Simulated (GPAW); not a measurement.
# Bands by layer and vacuum level of the (001) face of hcp Mg (8-atom slab), part 3 of 3

How far below the vacuum do the levels of the (001) face of hcp Mg (8-atom slab) lie, and where along the normal do they sit?

From the literature, measured:
- Work function, clean Mg(0001) work function: 3.84 eV (clean Mg surface, quoted literature value; literature value quoted for comparison; surface orientation of the measured sample not stated explicitly). Quoted in “O adsorption and incipient oxidation of the Mg(0001) surface”, 2003, arxiv:cond-mat/0307038.
- Relaxation, expansion of first interlayer distance relative to bulk spacing: 1.7 % (clean Mg(0001), quoted literature value; literature value quoted for comparison; temperature not stated). Quoted in “O adsorption and incipient oxidation of the Mg(0001) surface”, 2003, arxiv:cond-mat/0307038.

GPAW 26.7.0; DFT, PBEsol, PAW datasets of GPAW, plane waves, scalar-relativistic.

So far, work function, upper face (eV): step 2 (relaxing the atoms) 3.73.

**3. Bands by layer (continued)**

Peaks of A(k,E) at the labelled points: for each region the eleven nearest the zero at most, each over 6 % of that point's highest, and the highest may be left out; weight and spread sum the levels within three half widths or 0.3 eV, so near peaks share levels. Peaks of the spectral function, the first 40 of 77 rows:

| point | weight on | E (eV) | A (1/eV) | weight near the peak | rms spread of levels (eV) |
| --- | --- | --- | --- | --- | --- |
| K | total | -0.56 | 20.03 | 6 | 0.102 |
| K | total | -0.36 | 20.64 | 6 | 0.102 |
| K | total | -0.04 | 16.81 | 3 | 0.025 |
| K | total | 0.38 | 14.04 | 3 | 0.054 |
| K | total | 0.48 | 8.849 | 3 | 0.054 |
| K | total | 1.12 | 6.642 | 1 | 0 |
| K | total | 1.76 | 13.75 | 3 | 0.051 |
| K | total | 1.86 | 8.72 | 3 | 0.051 |
| K | total | 2.36 | 6.451 | 1 | 0 |
| K | top | -0.56 | 0.471 | 0.255 | 0.087 |
| K | top | -0.36 | 1.329 | 0.255 | 0.087 |
| K | top | -0.02 | 1.65 | 0.311 | 0.027 |
| K | top | 0.38 | 3.928 | 0.78 | 0.049 |
| K | top | 1.12 | 1.293 | 0.196 | 0 |
| K | top | 1.76 | 1.701 | 0.409 | 0.054 |
| K | top | 1.86 | 1.381 | 0.409 | 0.054 |
| K | top | 2.36 | 0.916 | 0.142 | 0 |
| K | middle | -0.56 | 4.357 | 0.717 | 0.04 |
| K | middle | -0.04 | 3.717 | 0.679 | 0.024 |
| K | middle | 0.38 | 0.331 | 0.071 | 0.057 |
| K | middle | 0.48 | 0.344 | 0.071 | 0.057 |
| K | middle | 1.12 | 1.116 | 0.17 | 0 |
| K | middle | 1.76 | 2.498 | 0.465 | 0.041 |
| K | middle | 2.36 | 0.311 | 0.045 | 0 |
| Γ | total | -6.2 | 6.552 | 1 | 0 |
| Γ | total | -5.68 | 6.365 | 1 | 0 |
| Γ | total | -4.98 | 6.255 | 1 | 0 |
| Γ | total | -4.18 | 6.363 | 1 | 0 |
| Γ | total | -3.22 | 6.269 | 1 | 0 |
| Γ | total | -2.12 | 6.284 | 1 | 0 |
| Γ | total | -1.24 | 6.394 | 1 | 0 |
| Γ | total | 0.16 | 6.344 | 1 | 0 |
| Γ | total | 1.4 | 6.391 | 1 | 0 |
| Γ | top | -6.2 | 0.904 | 0.139 | 0 |
| Γ | top | -5.68 | 1.157 | 0.183 | 0 |
| Γ | top | -4.98 | 1.179 | 0.189 | 0 |
| Γ | top | -4.18 | 1.069 | 0.168 | 0 |
| Γ | top | -3.22 | 0.937 | 0.149 | 0 |
| Γ | top | -2.12 | 1.157 | 0.184 | 0 |
| Γ | top | -1.24 | 1.226 | 0.192 | 0 |

The planar mean, electrostatic potential oscillates, so the rows of the table below give means over windows of 2.62 Å about each position, cut where the curve ends. Its maxima inside the range that stand out by 2 % of the span (Å: eV): 8.4: 0.958, 11.0: 0.887, 13.5: 0.905, 16.1: 1.03, 18.7: 0.907, 21.3: 0.886, 23.9: 0.957. Its minima: 7.2: -9.88, 9.7: -9.86, 12.3: -9.85, 14.8: -9.96, 17.4: -9.96, 19.9: -9.84, 22.6: -9.86, 25.1: -9.88.

From the Fermi level. The planar mean, electrostatic potential by z; means over each step:

z (Å), planar mean, electrostatic potential (eV) and a bar from the least value:
```
     1.31       3.72 ##############################
     3.93       3.63 ##############################
     6.55      -2.89 ##
     9.17      -3.42 
    11.79      -3.47 
    14.41      -3.47 
    17.03      -3.43 
    19.65      -3.43 
    22.27      -3.43 
    24.89      -3.47 
    27.51       3.17 ############################
    30.13       3.72 ##############################
```

The DOS has structure finer than the step of the table below, so its rows give means over 0.5 eV, whole bins alone (the curve runs from -8.1 to 2 eV). Peaks (eV: height): -4.00: 3.23, -2.50: 3.27, -1.60: 4.12, -0.50: 3.95, 0.00: 3.99, 0.80: 4.48, 1.80: 5.78.

The DOS by E, zero at the Fermi level; means over each step:

E (eV), DOS (states/eV/cell) and a bar:
```
     -7.5       0.00 
     -7.0       0.08 #
     -6.5       0.64 ####
     -6.0       1.07 #######
     -5.5       1.36 #########
     -5.0       1.78 ############
     -4.5       1.80 #############
     -4.0       2.46 #################
     -3.5       2.11 ###############
     -3.0       2.79 ###################
     -2.5       2.70 ###################
     -2.0       2.85 ####################
     -1.5       3.62 #########################
     -1.0       3.33 #######################
     -0.5       3.65 #########################
      0.0       3.61 #########################
      0.5       3.28 #######################
      1.0       4.22 #############################
      1.5       4.32 ##############################
```

Electrostatic potential energy averaged over the atom's compensation charge by atom:

```
atom  electrostatic potential energy averaged over the atom's compensation charge (eV)
 Mg1                                                                             -55.5
 Mg2                                                                             -55.2
 Mg3                                                                             -55.2
 Mg4                                                                             -55.3
 Mg5                                                                             -55.3
 Mg6                                                                             -55.2
 Mg7                                                                             -55.2
 Mg8                                                                             -55.5
```

States with weight above 0.08 nearest the zero at K of the zone, within the window kept, -6.8 to 2.3 eV (levels that the program groups as degenerate share a row):

```csv
E (eV),"weight, total","weight, top","weight, middle"
-0.57,1.00,0.02,0.23
-0.56,2.00,0.04,0.46
-0.36,1.00,0.08,0.01
-0.36,2.00,0.12,0.02
-0.04,2.00,0.17,0.47
0.01,1.00,0.14,0.21
0.37,2.00,0.59,0.03
0.49,1.00,0.19,0.04
1.12,1.00,0.20,0.17
1.75,2.00,0.24,0.39
```

States with weight above 0.08 nearest the zero at Γ of the zone, within the window kept, -6.8 to 2.3 eV (levels that the program groups as degenerate share a row):

```csv
E (eV),"weight, total","weight, top","weight, middle"
-6.60,1.00,0.07,0.01
-6.20,1.00,0.14,0.21
-5.67,1.00,0.18,0.04
-4.99,1.00,0.19,0.18
-4.18,1.00,0.17,0.07
-3.21,1.00,0.15,0.16
-2.11,1.00,0.18,0.08
-1.24,1.00,0.19,0.09
0.17,1.00,0.18,0.14
1.40,1.00,0.22,0.07
```

States with weight above 0.08 nearest the zero at M of the zone, within the window kept, -6.8 to 2.3 eV (levels that the program groups as degenerate share a row):

```
E (eV)  weight, total  weight, top  weight, middle
 -1.51           1.00         0.13            0.22
 -1.48           1.00         0.12            0.22
 -1.06           1.00         0.23            0.03
 -1.02           1.00         0.22            0.03
 -0.19           1.00         0.16            0.17
 -0.12           1.00         0.16            0.19
  0.51           1.00         0.17            0.07
  0.60           1.00         0.16            0.06
  1.43           1.00         0.15            0.15
  1.52           1.00         0.14            0.18
```

The largest force component on a free atom is 0.022 eV/Å, so the atoms are at rest for these settings too.

**4. What came out**

```
work function : 3.73 eV
```

In words: The Fermi level of the (001) face of hcp Mg (8-atom slab) lies 3.73 eV below the vacuum. No level with weight over 0.3 between −3.0 and 2.4 eV at the labelled points has over 36 % of its weight in the top region and under 6 % in the middle, the test used here for a surface state; levels near these limits can still be surface states of a thicker slab. Against experiment, the work function is 3.73 eV here and 3.84 eV measured (quoted in “O adsorption and incipient oxidation of the Mg(0001) surface”, 2003, arxiv:cond-mat/0307038), 0.11 eV lower in the calculation. Small or evenly spaced maxima in the DOS and spectra can be ripples of the k-mesh or the slab's few quantum-well levels.

Wall times of the underlying runs (GPAW, PBEsol, Mg, 8 atoms, k-mesh 12×12×1, cutoff 420 eV), all on 2 MPI ranks of Intel Xeon at 2.80GHz (Skylake/Cascade Lake), shared host:

| run | wall time |
| --- | --- |
| relaxation | 19 min |
| SCF and bands | 5.9 min |

[Logs are printed without paths, hosts, clocks, repeated set-up lines and the standing remarks that a program may print on its own settings, such as how far it seeks lower states.]

[Hosts, paths, dates, database ids (printed as entryN), source tags and the programs' standing remarks are cut or masked in the printed files.]

[Maps of the electrostatic potential energy from the unnamed code leave out the sawtooth potential of an applied field or a dipole correction, so their vacuum need not be flat; work functions include it.]
